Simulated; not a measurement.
# Ta_C (−1) in a 128-atom cell of C (Fd-3m), part 2 of 2

How does the lattice of C (Fd-3m) respond to Ta_C at charge −1, and which states lie at the filling edge? The model is a cell of 128 host atoms with 1 C taken out and 1 Ta put in.

Plane-wave PAW DFT, PBEsol; relaxation and single points of a defect supercell at fixed charge in a uniform background.

So far: The structure; Geometry, PBEsol.

### Step 3. Single point

Level of this step: plane-wave PAW DFT, PBEsol; single point of a charged defect supercell on the structure relaxed with PBEsol; PAW set soft_1.

Defect states can disperse in a cell of this size, so the energy is taken again at a 2×2×2 shifted mesh, on the relaxed structure. This run also reports how far each state near the gap is spread, and the spin density at the nuclei.

The sampling is now a 2×2×2 shifted mesh.

Input file qm1_M2.point/input.yaml:

```yaml
crystal:
  checkpoint: "../qm1_M2.relax.run"
  host: checkpoint
total_charge: -1
basis:
  ecutwfc: 420
  xc_grid: 2
hamiltonian:
  xc: pbesol
  pseudopotentials: { kind: paw, paw: { folder: soft_1 }, xc_functional: pbe }
kpoints:
  mp_grid: { grid: [2, 2, 2], shift: [0.5, 0.5, 0.5] }
magnetization:
  spin_polarized: true
  initial_magnetization: 2
  spin_locking: { lock_magnetization: hard }
scf:
  occupations: { method: fermi_dirac, width: 0.01 }
  max_iter: 100
output:
  forces: true
  eigenvalues: true
  charged_corrections:
    epsilon: 5.87
    static_epsilon: 5.87
    defect_position: [0.5, 0.5, 0.5]
  eigenstates: { localisation: true }
  populations: true
  efg: {}
  band_densities: [{ bands: [v1, v1] }, { bands: [c1, c1] }]
  write_density: true
  write_potential: true
  volumetric_format: npy
checkpoint:
  read: "../qm1_M2.relax.run"
  write: "../qm1_M2.point.run"
  compress: false
  write_wavefunctions: false
  write_every: 100000
```

Command:

```
> dft run input.yaml --threads 4 --pin off --max-ram 7536MiB --backend cpu --events-out ev --progress --plain --runs-dir out
```

Numbers of over 12 decimals in the logs are rounded to 6 here.

Output:

```text
[...]
Warning: the atoms were moved onto the symmetric positions of the space group found under crystal.symmetry.tolerance 1.0e-5 (fractional; [...]
Warning: checkpoint.read: the run can stay near the saved state's solution: 109 site(s) moved relative to the saved geometry (max |Δs| = 6.245e-6 fractional); [...]
crystal.checkpoint: the structure is that of <dir>, a `relax` run, at its step 7: its result, under pbesol at a charge of -1 e; 128 atoms read, 0 with a starting moment; crystal.structure_sha256 for this input is
Ta: output.efg is read without spin–orbit coupling, which moves field gradients at and beside such atoms by some per cent and up to a factor of two; PAW files take it under magnetization.noncollinear and magnetization.spin_orbit
[...]
Crystal: 128 atoms, lattice volume = 718.100 Å³
Basis set: ecut = 420 eV, 14163 PW (Γ), exchange–correlation on 144×144×144 points (8 copies of the dense FFT grid, shifted against one another)
Bands: 390, of which v1, the nominal top of the filled ones, is band 261 counted from 1 (260 counted from 0)
Symmetry: 2 space group operations
[...]
k-points: 3 of 8 (time reversal used)
[...]
Starting moments: Σ|m| = 2 μB on 128 of 128 sites; this step starts from the density that it was given
[...]
SCF iter   6: F=-41103.094993 eV  HF=-41103.094993 eV  |F-HF|=2.28e-8  |Δ(HF+E_count)|=   1.27e-7  Δρ=1.59e-6 (↑1.53e-6 ↓1.59e-6)  dr2=5.37e-8  dr2_m=1.20e-9  M=2.000 μB ∫|m|=2.130 μB  ethr=1.92e-11  ⟨swp⟩=14.5  Hψ=15566  notcnv=0
SCF 1 converged in 6 iterations: F = -41103.094993 eV  dr2 = 5.37e-8
[...]
SCF converged after 6 iterations
Stability checked in part: among states of this total moment the steps that led to this state did not find it unstable. No probe was made; neither looks for a lower state of another moment (fixed_total_moment; see scf.lower_state_search)
Magnetization: 2.0000 μB (262.0000 up, 260.0000 down)
Absolute magnetization: 2.1324 μB (∫|ρ↑−ρ↓|, with the PAW one-centre terms)
[...]
Per-site moments (μB) at R_I (Å): [(4.490882608280226e-5, 0.634450), (4.91752775503454e-5, 0.634107), (0.000317363, 0.633974), [... 125 left out ...]
Free energy (F): -41103.094993 eV
[...]
Internal energy: -41103.094993 eV  (E = F + TS)
E sigma→0 (E₀):  -41103.094993 eV
Fermi energy:    17.662734 (↑ 17.802578, ↓ 16.188280) eV
[...]
--- Forces (eV/Å), atoms counted from 1 ---
  atom   1  C      0.03061125     0.03024286     0.03024286
  atom   2  C     -0.03021596    -0.03001000    -0.03001000
  [... 51 atoms left out ...]
  atom  54  C     -0.13227320     0.00359666     0.00359666
  atom  55  C      0.21622789    -0.11923617    -0.07930930
  [... 5 atoms left out ...]
  atom  61  C      0.21622789    -0.07930930    -0.11923617
  [... 16 atoms left out ...]
  atom  78  C      0.00289403    -0.13256888     0.00002990
  atom  79  C     -0.11946763     0.21442561    -0.07878099
  [... 4 atoms left out ...]
  atom  84  C      0.00289403     0.00002990    -0.13256888
  atom  85  Ta     0.08245544     0.08590286     0.08590286
  atom  86  C     -0.08519310    -0.08632731    -0.08632731
  [... 22 atoms left out ...]
  atom 109  C     -0.07882523     0.21420878    -0.11860987
  [... 5 atoms left out ...]
  atom 115  C     -0.07882523    -0.11860987     0.21420878
  [... 13 atoms left out ...]
  max |Σ_I F_I| component: 9.08e-5 eV/Å
--- PAW observables at the nuclei: V_zz in 10²¹ V/m², potentials from the cell's mean, atoms counted from 1 ---
  [... 106 lines on atoms farther from the defect left out ...]
  atom  54  C  V_zz =    -5.545380   η = 0.0053   by run symmetry: allowed
            electrostatic potential = -422.185400 V   contact ρ = 859.671978 e/Å³   contact ρ_s (e/Å³): all electrons -0.104567, valence -0.124836
  atom  55  C  V_zz =    -0.813311   η = 0.1133   by run symmetry: allowed
[...]
atom  61  C  V_zz =    -0.813311   η = 0.1133   by run symmetry: allowed
[...]
atom  78  C  V_zz =    -5.543203   η = 0.0054   by run symmetry: allowed
[...]
atom  79  C  V_zz =    -0.813187   η = 0.1141   by run symmetry: allowed
[...]
atom  84  C  V_zz =    -5.543203   η = 0.0054   by run symmetry: allowed
[...]
atom  85  Ta V_zz =    +0.405939   η = 0.0607   by run symmetry: allowed
[...]
atom  86  C  V_zz =    -5.451368   η = 0.0002   by run symmetry: allowed
[...]
atom 109  C  V_zz =    -0.813432   η = 0.1137   by run symmetry: allowed
[...]
atom 115  C  V_zz =    -0.813432   η = 0.1137   by run symmetry: allowed
[...]
--- Charged-cell corrections in eV (Makov–Payne, q = -1.000 e, ε = 5.870) ---
[...]
E_corr1          = +0.395605  (monopole, q²α_M/2εL)
[...]
--- Band table (eV; the first three rows and the last of 6) ---
[...]
[... further k-points left out ...]
--- Löwdin populations: 128 sites ---
  site symbol       q [e]    m [muB]
     0      C      3.9923     0.0002
     1      C      3.9928     0.0002
  [... 51 atoms left out ...]
    53      C      4.1668    -0.0216
    54      C      3.9941     0.0272
  [... 5 atoms left out ...]
    60      C      3.9941     0.0272
  [... 16 atoms left out ...]
    77      C      4.1669    -0.0216
    78      C      3.9941     0.0272
  [... 4 atoms left out ...]
    83      C      4.1669    -0.0216
    84     Ta     12.5009     1.4692
    85      C      4.1675    -0.0233
  [... 22 atoms left out ...]
   108      C      3.9941     0.0272
  [... 5 atoms left out ...]
   114      C      3.9941     0.0272
  [... 13 atoms left out ...]
  spilling = 0.003384 (of n_electrons = 522.000000)
--- Band densities, each state counted as filled ---
  window                                       electrons  max residual (eV)  cut levels
  bands: [v1, v1]                    1.000000 + 1.000000             1.3e-4           2
  bands: [c1, c1]                    1.000000 + 1.000000             1.3e-4           2
```

The job ended after 3.5 min (4 threads of Arm Neoverse V1, shared host; peak memory 5.4 GiB; 14 min of CPU time).

Under PBEsol at a 2×2×2 shifted mesh the largest force component on this structure is 0.22 eV/Å, so it isn't at rest in these settings.

From eigenstates.tsv, first k-point; energies on the run's zero. The participation number counts the atoms that a state is spread over, of 128; bands count from 0.

```csv
spin,band,energy (eV),occupation,participation,largest share on,share
down,254,13.422,1.00,103.0,C78,0.03
down,255,13.422,1.00,104.1,C54,0.04
down,256,13.423,1.00,13.7,C54,0.14
down,257,14.202,1.00,7.1,C86,0.33
down,258,14.302,1.00,11.0,Ta85,0.17
down,259,14.303,1.00,11.0,C54,0.22
down,260,17.940,0.00,12.3,Ta85,0.27
down,261,17.940,0.00,12.3,Ta85,0.27
down,262,18.368,0.00,118.4,C53,0.01
down,263,18.368,0.00,118.4,Ta85,0.01
down,264,18.415,0.00,112.7,C43,0.02
up,256,13.401,1.00,94.6,C54,0.05
up,257,14.062,1.00,7.6,C86,0.31
up,258,14.168,1.00,12.2,Ta85,0.17
up,259,14.169,1.00,12.2,C54,0.20
up,260,17.110,1.00,5.0,Ta85,0.44
up,261,17.111,1.00,5.0,Ta85,0.44
up,262,18.334,0.00,114.7,Ta85,0.02
up,263,18.334,0.00,114.8,Ta85,0.02
up,264,18.396,0.00,111.9,C44,0.02
up,265,18.438,0.00,121.3,C2,0.01
up,266,18.438,0.00,109.3,Ta85,0.02
```

Under PBEsol at the first k-point of a 2×2×2 shifted mesh, the highest filled state is spin up, spread over 5 of 128 atoms, and the lowest empty one, 0.83 eV above it, is spin down, spread over 12 of 128 atoms.

Löwdin populations of the atoms near the centre, and their excess over far atoms of the same element, which can also hold differences between inequivalent host sites (the log counts sites from 0):

```csv
atom,distance from the centre (Å),electrons,excess
Ta85,0.01,12.501,-
C86,1.88,4.167,0.175
C78,1.88,4.167,0.174
C54,1.89,4.167,0.174
C84,1.89,4.167,0.174
C79,2.57,3.994,0.001
C109,2.57,3.994,0.001
C55,2.57,3.994,0.001
```

The largest moments in the atoms' spheres: Ta85 0.45, C77 0.02, C83 0.02, C53 0.02, C93 0.01, C87 0.01 μB.

Contact couplings A = (2/3) μ0 ge μB gN μN ρs / (2S h), for each element's most abundant magnetic isotope:

```csv
atom,isotope,distance from the centre (Å),contact spin density (e/Å³),A (MHz)
Ta85,181Ta,0.01,-2.14,-85.9
C87,13C,2.58,0.415,34.6
C93,13C,2.58,0.415,34.6
C117,13C,2.58,0.415,34.5
C77,13C,2.57,0.413,34.4
C83,13C,2.58,0.413,34.4
C53,13C,2.58,0.413,34.4
C79,13C,2.57,0.396,33.0
C91,13C,2.57,0.396,33.0
C109,13C,2.57,0.396,33.0
```

Spin density in the ac plane at fractional y = 0.500, through the centre, with atoms of C and Ta within 0.45 Å of it.

Values in e/Å³, 13 rows by 16 columns, each cell a mean:
```
0.00 0.00 0.00 0.00 0.00 0.00 0.00 0.00 0.00 0.00 0.00 0.00 0.00 0.00 0.00 0.00
0.00 0.00 0.00 0.00 0.00 0.00 0.00 0.00 0.00 0.00 0.00 0.00 0.00 0.00 0.00 0.00
0.00 0.00 0.00 0.00 0.00 0.00 0.00 0.00 0.00 0.00 0.00 0.00 0.00 0.00 0.00 0.00
0.00 0.00 0.00 0.01 0.02 0.00 0.00 0.01 0.02 0.01 0.00 0.00 0.00 0.00 0.00 0.00
0.00 0.00 0.00 0.00 0.00 0.01 0.03 0.03 0.01 0.00 0.00 0.00 0.00 0.00 0.00 0.00
0.00 0.00 0.00 0.01 0.01 0.01 0.09 0.12 0.10 0.04 0.00 0.02 0.00 0.00 0.00 0.00
0.00 0.00 0.00 0.00 0.02 0.01 0.06 0.11 0.09 0.10 0.02 0.02 0.01 0.00 0.00 0.00
0.00 0.00 0.00 0.00 0.00 0.00 0.01 0.06 0.10 0.10 0.03 0.00 0.00 0.00 0.00 0.00
0.00 0.00 0.00 0.00 0.00 0.00 0.00 0.01 0.01 0.02 0.01 0.00 0.00 0.00 0.00 0.00
0.00 0.00 0.00 0.00 0.00 0.00 0.00 0.01 0.02 0.01 0.00 0.03 0.01 0.00 0.00 0.00
0.00 0.00 0.00 0.00 0.00 0.00 0.00 0.00 0.00 0.01 0.00 0.01 0.00 0.00 0.00 0.00
0.00 0.00 0.00 0.00 0.00 0.00 0.00 0.00 0.00 0.00 0.00 0.00 0.00 0.00 0.00 0.00
0.00 0.00 0.00 0.00 0.00 0.00 0.00 0.00 0.00 0.00 0.00 0.00 0.00 0.00 0.00 0.00
```
Columns run along a (10.1 Å), rows up along c (10.1 Å). Atoms in or near the plane, at fractional coordinates: C at (0.00, 0.00), C at (0.00, 0.25), C at (0.00, 0.50), C at (0.00, 0.75), C at (0.25, 0.00), C at (0.25, 0.25), C at (0.24, 0.50), C at (0.24, 0.75), C at (0.50, 0.00), C at (0.50, 0.24), Ta at (0.50, 0.50), C at (0.50, 0.75), C at (0.75, 0.00), C at (0.75, 0.24) and more.

Valence density in the ac plane at fractional y = 0.500, through the centre, with atoms of C and Ta within 0.45 Å of it. It is the smooth field of the valence electrons, not physical close to the nuclei.

Ten even steps from '_' (0.2 e/Å³) to '@' (4.6 e/Å³), each cell a mean:
```
----..______::----..____..::----..____..::----..____..::
::::..________::::..________::::..________::::..________
..::::________..::..________..::::________..::..________
..::::::........::::..........::::..........::::........
::::::::::::::::::::::::::::--::::::::::::::::::::::::::
--::......::----::......::------......::------......::--
----..____..::--::..______::----..______::----..____..::
::::..______..::::..________..::..________::::..________
..::..________......__________......______..::..________
..::::..................::--................::::........
::::::::::::::::::....::##@@##--......::::::::::::::::::
----......------::..__::##@@@@%%--__..::------::....::--
----..____..::--::..____--%%@@@@++______::----..____..::
::::..______..::::..______::++**==________..::..________
..::..________..::..________..::..________..::..________
..::::....____..::::....______......______....::....____
::::::::::::::::::::::::::::::::......::::::::::::::::::
----......::------......::------::....::------......::--
----..____..::----..____..::----..____..::----..____..::
::::..________::::..______..::--..________::--..________
..::..________..::..________..::..________..::::..______
..::::....__....::::....__....::::....____..::::....____
::::::::::::::::::::::::::::::::::::::::::::::::::::::::
----......::------......::------......::------......::--
```
Columns run along a (10.1 Å), rows up along c (10.1 Å). Atoms in or near the plane, at fractional coordinates: C at (0.00, 0.00), C at (0.00, 0.25), C at (0.00, 0.50), C at (0.00, 0.75), C at (0.25, 0.00), C at (0.25, 0.25), C at (0.24, 0.50), C at (0.24, 0.75), C at (0.50, 0.00), C at (0.50, 0.24), Ta at (0.50, 0.50), C at (0.50, 0.75), C at (0.75, 0.00), C at (0.75, 0.24) and more.

Electrostatic potential energy in the ac plane at fractional y = 0.500, through the centre, with atoms of C and Ta within 0.45 Å of it. With pseudopotentials it is smooth inside the atoms' cores, unlike the true potential.

Ten even steps from '0' (-46 eV) to '9' (14 eV), each cell a mean:
```
0279984127998412799840279984
6689999768999976899986689999
8779999877999987799998779999
8646888865698886468888646888
5766752576685346668634766753
0488850048896103788500488850
0279984138998512799841279984
7689998778999977899997689999
8789999879999998789999779999
8647988778876678778888646888
5656753578863125888634766763
0488840058972002699610378850
1279983138985201489851279984
6689998668998643589997689999
8779999877999987789999779999
8646998865699998899998647998
5766853576686468778645766863
0488850048885004778610488850
1279984127998302799840179984
6689998668999865799986579999
8779999877999987799999779999
8646988864698886479988656888
5766853576685357568635755763
0488850048885004888500488850
```
Columns run along a (10.1 Å; values clipped at the 3rd and 97th percentile), rows up along c (10.1 Å). Atoms in or near the plane, at fractional coordinates: C at (0.00, 0.00), C at (0.00, 0.25), C at (0.00, 0.50), C at (0.00, 0.75), C at (0.25, 0.00), C at (0.25, 0.25), C at (0.24, 0.50), C at (0.24, 0.75), C at (0.50, 0.00), C at (0.50, 0.24), Ta at (0.50, 0.50), C at (0.50, 0.75), C at (0.75, 0.00), C at (0.75, 0.24) and more.

From the caveats of place-levels on the PBEsol run of this state at a 2×2×2 shifted mesh, each cut to its opening words:

- charge −1 (2 μB): how wide its charge is, is not read beside other atoms or cores, and a band state would take no correction
- charge −1 (2 μB): its alignment with the host at atomic sites is doubtful: the mean over the far sites moves by +0.0664 eV from their farther parts to their nearer, more than [...]

### Step 4. Outcome

| Quantity | Value |
| --- | --- |
| charge | −1 |
| total moment | 2.00 μB, locked in the input |
| energy gained in the first finished relaxation of this state as set up | 22.69 eV, from the randomly displaced start |
| largest displacement from the ideal sites | 0.35 Å |
| neighbours of Ta85 | C 1.88, C 1.88, C 1.88, C 1.89, C 2.57, C 2.57, C 2.57, C 2.57, C 2.57, C 2.57, C 2.57, C 2.57, C 2.57, C 2.58 Å |
| correction by place-levels, image charge and alignment (PBEsol) | -0.03 eV |
| move of Ta85 off its site | 0.01 Å |
| highest filled state at the first k-point | spin up, spread over 5 of 128 atoms |
| lowest empty state at the first k-point | 0.83 eV above it, spin down, spread over 12 of 128 atoms |

At charge −1 the cell relaxes by 22.69 eV from its start (a figure that depends in part on that start) in its first finished relaxation; after the last one (PBEsol) atoms stand up to 0.35 Å from the ideal sites; at the first k-point the highest filled state is spread over 5 of 128 atoms and the lowest empty one lies 0.83 eV above it. place-levels (PBEsol) holds charge −1 at 2 μB (lowest) and 0 μB (0.23 eV over the lowest), and puts (0/−1) at 3.38 eV above the valence top, with a gap of 4.02 eV. The energy fell by 22.689 eV from the randomly displaced start; against the sites as typed, C54 ends farthest off, by 0.35 Å, once the mean shift is taken out. Against a neutral run at the same places, place-levels reads the difference in charge as narrow (1.00 Å where it is widest against the cell, wide from 1.42 Å); the carrier so read can be that of either run. Keep in mind: PBEsol makes the gap too small and tends to spread out bound carriers; spin–orbit coupling, which can matter with heavy atoms, is left out; force components of up to 0.22 eV/Å remain in a run at the final settings.

[Logs are printed without paths, hosts, clocks, repeated set-up lines and the standing remarks that a program may print on its own settings, such as how far it seeks lower states.]

[Hosts, paths, dates, database ids (printed as entryN), source tags and the programs' standing remarks are cut or masked in the printed files.]

[A defect's name tells the site on which it was built; relaxed atoms can leave that site.]

[For some hosts the program warned that the k-mesh of the response run may be too coarse for force constants and the static dielectric constant; such warnings are not shown here.]
